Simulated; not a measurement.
# Deformation potentials of NaCaLaF6 (P3) by GW, part 2 of 3

Wanted: gap changes of NaCaLaF6 (P3) under several strains (per length; ions relaxed at each).

A semilocal functional, HSE06 and G0W0, plane waves, PAW. Known limits of the many-body steps: not at the basis limit; f levels unsure; no spin-orbit coupling; coarse k mesh.

So far. Step 12 (Hydrostatic -1.5 %: G0W0): Against the run with 3×3×4 mesh, 469 empty bands, screening to 140 eV, PAW set soft_1 files, the gap moves by +0.000 eV. Step 13 (Hydrostatic -1.5 %: HSE06): The gap stands +3.07 eV against PBE, and the conduction bottom moves to Γ.

### Step 14. Uniaxial along z +0.5 %: relaxing the ions

This step: DFT, PBE, plane waves, PAW; PAW set soft_1.

The cell differs from the one that the last finished run ended in (a 6.076 → 6.168 Å, b 6.076 → 6.168 Å, c 3.731 → 3.807 Å).

input.yaml

```yaml
crystal:
  lattice:
    - [6.1683248711, 0.0, 0.0]
    - [-3.0841624356, 5.3419260372, 0.0]
    - [0.0, 0.0, 3.80670483]
  atoms:
    - { symbol: Na, position: [0.0, 0.0, 0.0187819078] }
    - { symbol: Ca, position: [0.3333333333, 0.6666666667, 0.2579253753] }
    - { symbol: La, position: [0.6666666667, 0.3333333333, 0.7396180045] }
    - { symbol: F, position: [0.6139529263, 0.9175940588, 0.7522620947] }
    - { symbol: F, position: [0.3036411324, 0.3860470737, 0.7522620947] }
    - { symbol: F, position: [0.0824059412, 0.6963588676, 0.7522620947] }
    - { symbol: F, position: [0.3913982016, 0.0799281649, 0.2422958094] }
    - { symbol: F, position: [0.6885299633, 0.6086017984, 0.2422958094] }
    - { symbol: F, position: [0.9200718351, 0.3114700367, 0.2422958094] }
kpoints:
  mp_grid: { grid: [6, 6, 6] }
hamiltonian:
  xc: pbe
  pseudopotentials: { kind: paw, paw: { folder: soft_1 } }
scf:
  occupations: { method: fermi_dirac, width: 0.02 }
relax:
  f_tol: 0.01
```

Started as:

```console
dft run input.yaml --threads 2 --pin off --max-ram 92160MiB --backend cuda --events-out ev --progress --plain --runs-dir out --devices 1 --max-vram 13GiB
```

The job ended after 11 s (1 × NVIDIA H100 80GB HBM3 (shared by 6 runs) with 2 threads of AMD EPYC 7R13 (Zen 3), shared host; peak memory 0.99 GiB).

Hardly anything moved in the relaxation; the energy changed by under 0.2 meV an atom.

### Step 15. Uniaxial along z +0.5 %: PBE

input.yaml

```yaml
crystal:
  lattice:
    - [6.1683248711, 0.0, 0.0]
    - [-3.0841624356, 5.3419260372, 0.0]
    - [0.0, 0.0, 3.80670483]
  atoms:
    - { symbol: Na, position: [0.0, 0.0, 0.0191834073] }
    - { symbol: Ca, position: [0.3333333333, 0.6666666667, 0.2581566758] }
    - { symbol: La, position: [0.6666666667, 0.3333333333, 0.7392630446] }
    - { symbol: F, position: [0.6140459084, 0.9180227069, 0.7523797188] }
    - { symbol: F, position: [0.3039767985, 0.3859540916, 0.7523797188] }
    - { symbol: F, position: [0.0819772931, 0.6960232015, 0.7523797188] }
    - { symbol: F, position: [0.3918001244, 0.0798348616, 0.242085572] }
    - { symbol: F, position: [0.6880347372, 0.6081998756, 0.242085572] }
    - { symbol: F, position: [0.9201651384, 0.3119652628, 0.242085572] }
kpoints:
  mp_grid: { grid: [6, 6, 6] }
  band_path:
    path:
      - [0.0, 0.0, 0.0]
      - [0.5, 0.0, 0.0]
      - [0.33333333, 0.33333333, 0.0]
      - [0.0, 0.0, 0.5]
      - [0.5, 0.0, 0.5]
      - [0.33333333, 0.33333333, 0.5]
      - [0.5, 0.0, 0.4]
    npoints: 1
hamiltonian:
  xc: pbe
  pseudopotentials: { kind: paw, paw: { folder: soft_1 } }
scf:
  occupations: { method: fermi_dirac, width: 0.02 }
  n_extra_bands: 7
output:
  eigenvalues: true
  forces: true
  stress: true
  write_density: true
  write_potential: true
  elf: true
  volumetric_format: npy
```

Run time: 6.8 s. Hardware: 1 × NVIDIA H100 80GB HBM3 (shared by 6 runs) with 2 threads; peak memory 1 GiB; 8.1 s of CPU time.

This step gave:

* pressure: -0.5959 GPa
* gap: 6.439 eV
* valence top at: Γ
* conduction bottom at: A
* least direct gap: 6.477 eV

The gap is indirect, with the least direct gap 0.04 eV higher.

### Step 16. Uniaxial along z +0.5 %: G0W0

This step: G0W0 on PBE, plane waves, PAW; PAW set soft_1.

input.yaml, the sections that differ from step 15:

```yaml
kpoints:
  mp_grid: { grid: [3, 3, 4] }
scf:
  occupations: { method: fixed }
gw:
  n_empty_bands: 469
  ecut_chi: 140
  qp_bands: [v3, c3]
  qp_kpoints: band_edges
  screening: { model: contour_deformation }
# crystal, hamiltonian: as in step 15
# output: removed
```

Wall time 36 s (1 × NVIDIA H100 80GB HBM3 (shared by 6 runs) with 2 threads); peak memory 1.6 GiB; 57 s of CPU time.

Numbers from this step:

| Item | Value |
| --- | --- |
| bands summed | 505 |
| RPA ε∞ on this mesh (eigenvalues) | 2.312, 2.312, 2.393 |
| plane waves in the screening matrix | 445 |
| G0W0 gap on the mesh | 13.13 eV |
| k of the valence top | 0, 0, 0 |
| k of the conduction bottom | 0, 0, 0 |
| starting gap on the mesh | 6.439 eV |
| least direct G0W0 gap on the computed points | 13.13 eV |

The gap on the mesh goes from 6.44 eV to 13.13 eV, a correction of +6.69 eV, though a band edge has moved to another state. The program marks an edge row as in doubt.

### Step 17. Uniaxial along z +0.5 %: HSE06

This step: DFT, HSE06, plane waves, PAW; PAW set soft_1.

input.yaml, as its differences from that of step 16:

```diff
@@ -17,4 +17,14 @@
   mp_grid: { grid: [3, 3, 4] }
+  band_path:
+    path:
+      - [0.0, 0.0, 0.0]
+      - [0.5, 0.0, 0.0]
+      - [0.33333333, 0.33333333, 0.0]
+      - [0.0, 0.0, 0.5]
+      - [0.5, 0.0, 0.5]
+      - [0.33333333, 0.33333333, 0.5]
+      - [0.5, 0.0, 0.4]
+    npoints: 1
 hamiltonian:
-  xc: pbe
+  xc: hse06
   pseudopotentials: { kind: paw, paw: { folder: soft_1 } }
@@ -22,7 +32,8 @@
   occupations: { method: fixed }
-gw:
-  n_empty_bands: 469
-  ecut_chi: 140
-  qp_bands: [v3, c3]
-  qp_kpoints: band_edges
-  screening: { model: contour_deformation }
+  n_extra_bands: 7
+output:
+  eigenvalues: true
+  write_density: true
+  write_potential: true
+  elf: true
+  volumetric_format: npy
```

Wall time 26 s (1 × NVIDIA H100 80GB HBM3 (shared by 6 runs) with 2 threads); peak memory 1.3 GiB; 36 s of CPU time.

This step gave:

- gap: 9.347 eV
- valence top at: Γ
- conduction bottom at: Γ
- least direct gap: 9.347 eV

The gap stands +2.91 eV against PBE, and the conduction bottom moves to Γ.

### Step 18. Biaxial in xy +1.5 %: relaxing the ions

This step: DFT, PBE, plane waves, PAW; PAW set soft_1.

The cell differs from the one that the last finished run ended in (a 6.168 → 6.261 Å, b 6.168 → 6.261 Å, c 3.807 → 3.788 Å).

input.yaml

```yaml
crystal:
  lattice:
    - [6.2608497442, 0.0, 0.0]
    - [-3.1304248721, 5.4220549277, 0.0]
    - [0.0, 0.0, 3.787766]
  atoms:
    - { symbol: Na, position: [0.0, 0.0, 0.0187819078] }
    - { symbol: Ca, position: [0.3333333333, 0.6666666667, 0.2579253753] }
    - { symbol: La, position: [0.6666666667, 0.3333333333, 0.7396180045] }
    - { symbol: F, position: [0.6139529263, 0.9175940588, 0.7522620947] }
    - { symbol: F, position: [0.3036411324, 0.3860470737, 0.7522620947] }
    - { symbol: F, position: [0.0824059412, 0.6963588676, 0.7522620947] }
    - { symbol: F, position: [0.3913982016, 0.0799281649, 0.2422958094] }
    - { symbol: F, position: [0.6885299633, 0.6086017984, 0.2422958094] }
    - { symbol: F, position: [0.9200718351, 0.3114700367, 0.2422958094] }
kpoints:
  mp_grid: { grid: [6, 6, 6] }
hamiltonian:
  xc: pbe
  pseudopotentials: { kind: paw, paw: { folder: soft_1 } }
scf:
  occupations: { method: fermi_dirac, width: 0.02 }
relax:
  f_tol: 0.01
```

Run time: 7.3 s. Hardware: 1 × NVIDIA H100 80GB HBM3 (shared by 6 runs) with 2 threads; peak memory 1 GiB; 9.1 s of CPU time.

Relaxation path:

| step | energy less that of the first step (eV) | largest force component (eV/Å) |
| --- | --- | --- |
| 1 | 0.0000 | 0.1319 |
| 2 | -0.0007 | 0.1259 |
| 3 | -0.0067 | 0.0102 |
| 4 | -0.0068 | 0.0038 |

Forces are held to the 3 operations that the run works with; a distortion that breaks them can't arise in this run.

The atoms that moved most (Å):

| atom | dx | dy | dz | length |
| --- | --- | --- | --- | --- |
| F4 | -0.020 | 0.010 | 0.003 | 0.023 |
| F5 | 0.019 | 0.012 | 0.003 | 0.023 |
| F6 | 0.001 | -0.022 | 0.003 | 0.023 |
| F8 | 0.000 | -0.012 | -0.002 | 0.012 |
| F7 | 0.011 | 0.006 | -0.002 | 0.012 |
| F9 | -0.010 | 0.006 | -0.002 | 0.012 |

### Step 19. Biaxial in xy +1.5 %: PBE

input.yaml

```yaml
crystal:
  lattice:
    - [6.2608497442, 0.0, 0.0]
    - [-3.1304248721, 5.4220549277, 0.0]
    - [0.0, 0.0, 3.787766]
  atoms:
    - { symbol: Na, position: [0.0, 0.0, 0.0177038098] }
    - { symbol: Ca, position: [0.3333333333, 0.6666666667, 0.2582676808] }
    - { symbol: La, position: [0.6666666667, 0.3333333333, 0.7395211982] }
    - { symbol: F, position: [0.6117163341, 0.9194966538, 0.7530372821] }
    - { symbol: F, position: [0.3077803197, 0.3882836659, 0.7530372821] }
    - { symbol: F, position: [0.0805033462, 0.6922196803, 0.7530372821] }
    - { symbol: F, position: [0.3935948911, 0.0809487201, 0.2417981549] }
    - { symbol: F, position: [0.687353829, 0.6064051089, 0.2417981549] }
    - { symbol: F, position: [0.9190512799, 0.312646171, 0.2417981549] }
kpoints:
  mp_grid: { grid: [6, 6, 6] }
  band_path:
    path:
      - [0.0, 0.0, 0.0]
      - [0.5, 0.0, 0.0]
      - [0.33333333, 0.33333333, 0.0]
      - [0.0, 0.0, 0.5]
      - [0.5, 0.0, 0.5]
      - [0.33333333, 0.33333333, 0.5]
      - [0.5, 0.0, 0.4]
    npoints: 1
hamiltonian:
  xc: pbe
  pseudopotentials: { kind: paw, paw: { folder: soft_1 } }
scf:
  occupations: { method: fermi_dirac, width: 0.02 }
  n_extra_bands: 7
output:
  eigenvalues: true
  forces: true
  stress: true
```

The job ended after 5.9 s (1 × NVIDIA H100 80GB HBM3 (shared by 6 runs) with 2 threads; peak memory 0.96 GiB; 7.9 s of CPU time).

Numbers from this step:

```
pressure             : -2.087 GPa
gap                  : 6.337 eV
valence top at       : Γ
conduction bottom at : A
least direct gap     : 6.378 eV
```

The gap is indirect, with the least direct gap 0.04 eV higher.

### Step 20. Biaxial in xy +1.5 %: G0W0

This step: G0W0 on PBE, plane waves, PAW; PAW set soft_1.

input.yaml, the sections that differ from step 19:

```yaml
kpoints:
  mp_grid: { grid: [3, 3, 4] }
scf:
  occupations: { method: fixed }
gw:
  n_empty_bands: 469
  ecut_chi: 140
  qp_bands: [v3, c3]
  qp_kpoints: band_edges
  screening: { model: contour_deformation }
# crystal, hamiltonian: as in step 19
# output: removed
```

It took 36 s on 1 × NVIDIA H100 80GB HBM3 (shared by 6 runs) with 2 threads; peak memory 1.6 GiB; 50 s of CPU time.

This step gave:

* bands summed: 505
* RPA ε∞ on this mesh (eigenvalues): 2.290, 2.290, 2.376
* plane waves in the screening matrix: 487
* G0W0 gap on the mesh: 13.02 eV
* k of the valence top: 0, 0, 0
* k of the conduction bottom: 0, 0, 0
* starting gap on the mesh: 6.337 eV
* least direct G0W0 gap on the computed points: 13.02 eV

The gap on the mesh goes from 6.34 eV to 13.02 eV, a correction of +6.68 eV, though a band edge has moved to another state. The program marks an edge row as in doubt.

### Step 21. Biaxial in xy +1.5 %: HSE06

This step: DFT, HSE06, plane waves, PAW; PAW set soft_1.

input.yaml, as its differences from that of step 20:

```diff
@@ -17,4 +17,14 @@
   mp_grid: { grid: [3, 3, 4] }
+  band_path:
+    path:
+      - [0.0, 0.0, 0.0]
+      - [0.5, 0.0, 0.0]
+      - [0.33333333, 0.33333333, 0.0]
+      - [0.0, 0.0, 0.5]
+      - [0.5, 0.0, 0.5]
+      - [0.33333333, 0.33333333, 0.5]
+      - [0.5, 0.0, 0.4]
+    npoints: 1
 hamiltonian:
-  xc: pbe
+  xc: hse06
   pseudopotentials: { kind: paw, paw: { folder: soft_1 } }
@@ -22,7 +32,4 @@
   occupations: { method: fixed }
-gw:
-  n_empty_bands: 469
-  ecut_chi: 140
-  qp_bands: [v3, c3]
-  qp_kpoints: band_edges
-  screening: { model: contour_deformation }
+  n_extra_bands: 7
+output:
+  eigenvalues: true
```

Wall time 29 s (1 × NVIDIA H100 80GB HBM3 (shared by 6 runs) with 2 threads); peak memory 1.3 GiB.

This step gave:

```
gap                  : 9.167 eV
valence top at       : Γ
conduction bottom at : Γ
least direct gap     : 9.167 eV
```

The gap stands +2.83 eV against PBE, and the conduction bottom moves to Γ.

### Step 22. Uniaxial along x +2.0 %: relaxing the ions

This step: DFT, PBE, plane waves, PAW; PAW set soft_1.

The cell differs from the one that the last finished run ended in (a 6.261 → 6.292 Å, b 6.261 → 6.199 Å, γ 120.0 → 120.5°).

input.yaml

```yaml
crystal:
  lattice:
    - [6.2916913685, 0.0, 0.0]
    - [-3.1458456843, 5.3419260372, 0.0]
    - [0.0, 0.0, 3.787766]
  atoms:
    - { symbol: Na, position: [0.0, 0.0, 0.0187819078] }
    - { symbol: Ca, position: [0.3333333333, 0.6666666667, 0.2579253753] }
    - { symbol: La, position: [0.6666666667, 0.3333333333, 0.7396180045] }
    - { symbol: F, position: [0.6139529263, 0.9175940588, 0.7522620947] }
    - { symbol: F, position: [0.3036411324, 0.3860470737, 0.7522620947] }
    - { symbol: F, position: [0.0824059412, 0.6963588676, 0.7522620947] }
    - { symbol: F, position: [0.3913982016, 0.0799281649, 0.2422958094] }
    - { symbol: F, position: [0.6885299633, 0.6086017984, 0.2422958094] }
    - { symbol: F, position: [0.9200718351, 0.3114700367, 0.2422958094] }
kpoints:
  mp_grid: { grid: [6, 6, 6] }
hamiltonian:
  xc: pbe
  pseudopotentials: { kind: paw, paw: { folder: soft_1 } }
scf:
  occupations: { method: fermi_dirac, width: 0.02 }
relax:
  f_tol: 0.01
```

Elapsed: 48 s, on 1 × NVIDIA H100 80GB HBM3 (shared by 6 runs) with 2 threads; peak memory 1 GiB.

Relaxation path:

| step | energy less that of the first step (eV) | largest force component (eV/Å) |
| --- | --- | --- |
| 1 | 0.0000 | 0.1158 |
| 2 | 0.0003 | 0.1350 |
| 3 | -0.0040 | 0.0277 |
| 4 | -0.0043 | 0.0107 |
| 5 | -0.0043 | 0.0015 |

Relaxation step 2 was tried and not accepted.

The atoms that moved most (Å):

| atom | dx | dy | dz | length |
| --- | --- | --- | --- | --- |
| F4 | -0.025 | -0.001 | 0.003 | 0.025 |
| F5 | 0.018 | 0.001 | 0.002 | 0.018 |
| F7 | 0.015 | 0.003 | -0.001 | 0.015 |
| F6 | -0.002 | -0.011 | 0.001 | 0.011 |
| F9 | -0.010 | 0.001 | -0.001 | 0.010 |
| Na1 | 0.003 | 0.007 | -0.003 | 0.008 |
| Ca2 | 0.003 | -0.007 | 0.001 | 0.007 |

(Continued in part 3 of 3.)

[Paths, hosts, dates, memory and timing lines, banners, echoed tables and standing remarks are left out of the program output.]

[Logs are printed without paths, hosts, clocks, repeated set-up lines and the standing remarks that a program may print on its own settings, such as how far it seeks lower states.]

[Runs of the session that timed out or met a known fault of the program may be left out.]

[Cells called generated may have been cut or substituted from an entry of the Crystallography Open Database or the Materials Project.]

[Hosts, paths, dates, database ids (printed as entryN), source tags and the programs' standing remarks are cut or masked in the printed files.]
